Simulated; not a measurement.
# V_Ca-P_O (+1) in a 32-atom cell of CaO (Fm-3m)

Wanted: the geometry of V_Ca-P_O at charge +1 in CaO (Fm-3m), and the states that it brings. We take a cell of 32 host atoms with 1 site emptied and P put on another atom's site.

Main program and level: unnamed code; plane-wave PAW DFT, PBEsol; relaxation and single points of a defect supercell at fixed charge in a uniform background.

Report form: the programs' logs are mostly left out.

## (1) The structure

The cell holds 31 atoms: 15 Ca, 15 O and 1 P. Its edges and angles: a = 8.257 Å, b = 8.257 Å, c = 8.257 Å, α = 109.5°, β = 109.5°, γ = 109.5°. It derives from CaO (space group Fm-3m). Nearest the centre at fractional (0.125, 0.375, 0.250): P17 at 1.19 Å, O26 at 2.66 Å, O18 at 2.66 Å, Ca13 at 2.66 Å, Ca1 at 2.66 Å, Ca3 at 2.66 Å, Ca6 at 2.66 Å, O23 at 2.66 Å. The cell carries charge +1.

Screening for the image-charge correction: ε∞ = 3.86, ε0 = 15.74, computed on the host (DFPT, PBEsol).

The cell's shortest repeat is 8.3 Å.

## (2) Relaxing the atoms, PBEsol

Random displacements of about 0.05 Å break the site symmetry at the start, so that the relaxation can reach a distorted minimum if there is one. Forces are taken at one point at (¼, ¼, ¼). The cell holds 1 electron fewer than the neutral one, with a uniform background that keeps it neutral on the whole.

Contents of qp1.relax/input.yaml:

```yaml
crystal:
  lattice:
    - [-4.76713815, 4.76713815, 4.76713815]
    - [4.76713815, -4.76713815, 4.76713815]
    - [4.76713815, 4.76713815, -4.76713815]
  atoms:
    - { symbol: Ca, position: [0.0, 0.0, 0.0] }
    - { symbol: Ca, position: [0.0, 0.25, 0.75] }
    - { symbol: Ca, position: [0.0, 0.5, 0.5] }
    - { symbol: Ca, position: [0.0, 0.75, 0.25] }
    - { symbol: Ca, position: [0.25, 0.0, 0.75] }
    - { symbol: Ca, position: [0.25, 0.25, 0.5] }
    - { symbol: Ca, position: [0.25, 0.5, 0.25] }
    - { symbol: Ca, position: [0.25, 0.75, 0.0] }
[... 20 atom lines left out ...]
    - { symbol: O, position: [0.75, 0.0, 0.75] }
    - { symbol: O, position: [0.75, 0.25, 0.5] }
    - { symbol: O, position: [0.75, 0.5, 0.25] }
    - { symbol: O, position: [0.75, 0.75, 0.0] }
  supercell: [1, 1, 1]
  defects: [{ vacancy: 6 }, { substitution: { at: 17, symbol: P } }]
total_charge: 1
basis:
  ecutwfc: 420
  xc_grid: 2
hamiltonian:
  xc: pbesol
kpoints:
  mp_grid: { grid: [1, 1, 1], shift: [0.25, 0.25, 0.25] }
scf:
  occupations: { method: fixed }
  max_iter: 60
output:
  forces: true
  charged_corrections:
    epsilon: 3.86
    static_epsilon: 15.74
    defect_position: [0.125, 0.375, 0.25]
relax:
  f_tol: 0.02
  max_steps: 80
  random_displacement: { amplitude: 0.05, seed: 8870 }
checkpoint:
  write: "../qp1.relax.run"
  compress: false
  write_wavefunctions: true
  write_every: 100000
```

Command:

```sh
> dft run input.yaml --threads 2 --pin off --max-ram 3768MiB --backend cpu --events-out ev --progress --plain --runs-dir out
```

Run time: 42 s. Hardware: 2 threads of Arm Neoverse N1, shared host; peak memory 0.63 GiB.

Residual by cycle:

cycle, log10 residual and a bar from the least value:
```
        1        1.0 ##############################
        6        0.4 ##########################
       12        0.3 #########################
       17        0.3 #########################
       22        0.2 #########################
       28       -2.0 ##########
       33        0.0 #######################
       39        0.2 ########################
       44       -0.9 #################
       49       -2.6 ######
       55       -2.6 ######
       60       -3.6
```

After 60 cycles the residual stands at 2.7e-4, against 0.18 at cycle 31 and a least value of 1.6e-4. The cap of 60 cycles in the input ended the loop.

The program's message: “Error: did not converge after 60 iterations: dr2 = 2.74e-4 (threshold 1.00e-5), under the density mixer `msr1`, which `scf.mixing.algorithm: auto` chose by the deck's other keys (type `scf.mixing.algo …”

## (3) Relaxing the atoms

Each atom starts 0.05 Å or so off its site in a random direction: a symmetric start keeps its symmetry, and would miss off-centre moves and Jahn–Teller distortions. Forces are taken at one point at (¼, ¼, ¼). The cell holds 1 electron fewer than the neutral one, with a uniform background that keeps it neutral on the whole.

The mend: a small smearing, so that levels that cross can share an electron.

qp1.relax_smeared/input.yaml, as its differences from qp1.relax/input.yaml of step 2:

```diff
@@ -49,3 +49,3 @@
 scf:
-  occupations: { method: fixed }
+  occupations: { method: fermi_dirac, width: 0.01 }
   max_iter: 60
@@ -62,3 +62,3 @@
 checkpoint:
-  write: "../qp1.relax.run"
+  write: "../qp1.relax_smeared.run"
   compress: false
```

Elapsed: 3.9 min, on 2 threads; peak memory 0.71 GiB; 7.6 min of CPU time.

The steps of the relaxation:

| step | energy less that of the first step (eV) | largest force component (eV/Å) |
| --- | --- | --- |
| 1 | 0.0000 | 5.1323 |
| 2 | -2.9925 | 1.9811 |
| 3 | -3.7151 | 1.8413 |
| 4 | -4.1496 | 2.0436 |
| 5 | -4.6038 | 2.0665 |
| 6 | -5.0509 | 1.8466 |
| 7 | -5.4850 | 1.6617 |
| 8 | -5.9977 | 2.8988 |
| 9 | -6.8935 | 4.3870 |
| 10 | -7.8473 | 3.7130 |
| 11 | -8.6703 | 2.4935 |
| 12 | -9.3359 | 1.0007 |
| 13 | -9.8806 | 0.5007 |
| 14 | -9.9432 | 0.5235 |
| 15 | -9.9124 | 1.5487 |
| 16 | -10.0274 | 0.1724 |
| 17 | -10.0352 | 0.0374 |
| 18 | -10.0355 | 0.0063 |

Relaxation step 15 was tried and not accepted.

The atoms that moved most (Å, from the sites as typed, ahead of the random displacement, the mean shift of all atoms taken out):

| atom | dx | dy | dz | length |
| --- | --- | --- | --- | --- |
| P17 | 0.351 | 0.351 | 2.051 | 2.110 |
| O26 | 0.150 | -0.311 | -0.169 | 0.384 |
| O23 | -0.311 | 0.150 | -0.169 | 0.384 |
| O18 | 0.027 | -0.227 | -0.094 | 0.247 |
| O21 | -0.227 | 0.027 | -0.094 | 0.247 |
| O27 | 0.010 | 0.010 | 0.211 | 0.211 |
| Ca11 | 0.105 | 0.105 | -0.087 | 0.172 |
| Ca6 | 0.017 | 0.091 | -0.144 | 0.171 |

Final coordinates:

```xyz
31
Lattice="-4.7671 4.7671 4.7671 4.7671 -4.7671 4.7671 4.7671 4.7671 -4.7671" Properties=species:S:1:pos:R:3 pbc="T T T"
Ca   -0.1090    0.0110   -0.0100
Ca    4.8442    2.4614   -2.4688
Ca    4.8601    0.0198   -0.1489
Ca    4.6997   -2.4473    2.2992
Ca    2.3439    4.7652   -2.4584
Ca    2.4025    2.4774   -0.1489
Ca    2.3928   -2.3043    4.6130
Ca   -0.0787    4.7777   -0.0196
Ca   -0.0645    2.3169    2.2993
Ca    0.0785    0.0100    4.6130
Ca    4.8738    2.4911    2.2917
Ca   -2.3743    4.7772    2.3252
Ca   -2.3734    2.2753    4.7571
Ca    2.3808    4.7282    2.3088
Ca    2.3933    2.3057    4.7475
O     2.3430    2.4013   -2.4352
P     2.7357    0.3529    2.0459
O     2.4118   -2.6086    2.2850
O     7.1267   -0.0430   -0.0691
O     0.0109    2.3948   -0.0868
O    -0.2258    0.0290    2.2850
O     4.7976    2.4149   -0.1045
O     4.4580    0.1528    2.2099
O    -2.3872    2.3973    2.3634
O     2.3398    4.7440   -0.0692
O     2.5356    2.0752    2.2099
O     2.3957    0.0129    4.9730
O     0.0200    7.1715   -0.0782
O     0.0169    4.7274    2.3320
O     0.0104    2.3953    4.6803
O     0.0130   -0.0028    7.1305
```

The largest force component ends at 0.0063 eV/Å, within the tolerance of 0.02 eV/Å. The energy fell by 10.04 eV, counted from the randomly displaced start.

The atoms nearest to the centre after the run:

| atom | distance (Å) |
| --- | --- |
| P17 | 0.989 |
| O23 | 2.316 |
| O26 | 2.316 |
| Ca13 | 2.766 |
| Ca1 | 2.767 |
| Ca3 | 2.816 |
| Ca6 | 2.817 |
| O18 | 2.829 |
| O21 | 2.829 |

Among the atoms that came to bonding distance: O23–P17 1.74 Å (from 3.37); O26–P17 1.74 Å (from 3.37).

## (4) Single point

This run also reports how far each state near the gap is spread.

Contents of qp1.point/input.yaml:

```yaml
crystal:
  checkpoint: "../qp1.relax_smeared.run"
  host: checkpoint
total_charge: 1
basis:
  ecutwfc: 420
  xc_grid: 2
hamiltonian:
  xc: pbesol
kpoints:
  mp_grid: { grid: [1, 1, 1], shift: [0.25, 0.25, 0.25] }
scf:
  occupations: { method: fermi_dirac, width: 0.01 }
  max_iter: 60
output:
  forces: true
  eigenvalues: true
  charged_corrections:
    epsilon: 3.86
    static_epsilon: 15.74
    defect_position: [0.125, 0.375, 0.25]
  eigenstates: { localisation: true }
  populations: true
checkpoint:
  read: "../qp1.relax_smeared.run"
  write: "../qp1.point.run"
  compress: false
  write_wavefunctions: false
  write_every: 100000
```

It took 15 s on 2 threads; peak memory 0.68 GiB; 28 s of CPU time.

States next to the filling edge at the first k-point, on the run's own zero (eigenstates.tsv). The participation number counts the atoms that a state is spread over, of 31; bands count from 0.

| spin | band | energy (eV) | occupation | participation | largest share on | share |
| --- | --- | --- | --- | --- | --- | --- |
| both | 116 | 6.917 | 2.00 | 8.8 | O18 | 0.21 |
| both | 117 | 6.971 | 2.00 | 5.7 | O18 | 0.28 |
| both | 118 | 6.973 | 2.00 | 4.6 | O27 | 0.45 |
| both | 119 | 7.144 | 2.00 | 4.0 | O18 | 0.35 |
| both | 120 | 7.580 | 2.00 | 5.8 | O18 | 0.25 |
| both | 121 | 9.477 | 2.00 | 5.0 | P17 | 0.41 |
| both | 122 | 11.573 | 0.00 | 11.6 | Ca12 | 0.17 |
| both | 123 | 11.930 | 0.00 | 13.2 | P17 | 0.20 |
| both | 124 | 12.030 | 0.00 | 17.3 | P17 | 0.13 |
| both | 125 | 12.569 | 0.00 | 25.1 | Ca5 | 0.06 |
| both | 126 | 12.603 | 0.00 | 23.8 | Ca11 | 0.08 |

Under PBEsol at one point at (¼, ¼, ¼), the highest filled state is spread over 5 of 31 atoms, and the lowest empty one, 2.10 eV above it, is spread over 12 of 31 atoms.

Löwdin populations of the atoms near the centre, and their excess over far atoms of the same element, which can also hold differences between inequivalent host sites (the log counts sites from 0):

| atom | distance from the centre (Å) | electrons | excess |
| --- | --- | --- | --- |
| P17 | 0.99 | 4.638 | - |
| O23 | 2.32 | 6.997 | -0.302 |
| O26 | 2.32 | 6.997 | -0.302 |
| Ca13 | 2.77 | 8.377 | 0.026 |
| Ca1 | 2.77 | 8.377 | 0.026 |
| Ca3 | 2.82 | 8.372 | 0.021 |
| Ca6 | 2.82 | 8.372 | 0.021 |
| O18 | 2.83 | 7.295 | -0.004 |

From the caveats of place-levels on the PBEsol run of this state at one point at (¼, ¼, ¼), each cut to its opening words:

- charge +1: how wide its charge is, is not read beside other atoms or cores, and a band state would take no correction
- charge +1: the far atoms show a dipole or second moment of the defect's charge, for which the correction takes or leaves out 0.29 eV: further moments aren't read, and the [...]
- charge +1: its displacements don't fall off away from the defect: farther atoms stand 0.038 Å off the host's places

## (5) Results

| Item | Value |
| --- | --- |
| charge | +1 |
| total moment | none, the run has no spin polarisation |
| energy gained in the first finished relaxation of this state as set up | 10.04 eV, from the randomly displaced start |
| largest displacement from the ideal sites | 2.11 Å |
| atoms nearest to the centre | P 0.99, O 2.32, O 2.32, Ca 2.77, Ca 2.77, Ca 2.82, Ca 2.82, O 2.83, O 2.83 Å |
| correction by place-levels, image charge and alignment (PBEsol) | -0.21 eV |
| highest filled state at the first k-point | spread over 5 of 31 atoms |
| lowest empty state at the first k-point | 2.10 eV above it, spread over 12 of 31 atoms |

What this shows: At charge +1 the cell relaxes by 10.04 eV from its start (a figure that depends in part on that start) in its first finished relaxation; after the last one (PBEsol) atoms stand up to 2.11 Å from the ideal sites; at the first k-point the highest filled state is spread over 5 of 31 atoms and the lowest empty one lies 2.10 eV above it. place-levels (PBEsol) holds charge +1 at 0 μB (lowest) and 2 μB (1.54 eV over the lowest), and puts (+1/0) at 3.22 eV (no change of the lowest state) above the valence top, with a gap of 3.54 eV. The energy fell by 10.036 eV from the randomly displaced start; against the sites as typed, P17 ends farthest off, by 2.11 Å, once the mean shift is taken out. Fixed occupations did not converge here, and a width of 0.01 eV did. What this leaves open: one k-point off the zone centre stands for the whole zone; the images are only 8.3 Å apart; PBEsol makes the gap too small and tends to spread out bound carriers.

[Logs are printed without paths, hosts, clocks, repeated set-up lines and the standing remarks that a program may print on its own settings, such as how far it seeks lower states.]

[Hosts, paths, dates, database ids (printed as entryN), source tags and the programs' standing remarks are cut or masked in the printed files.]

[A defect's name tells the site on which it was built; relaxed atoms can leave that site.]

[For some hosts the program warned that the k-mesh of the response run may be too coarse for force constants and the static dielectric constant; such warnings are not shown here.]
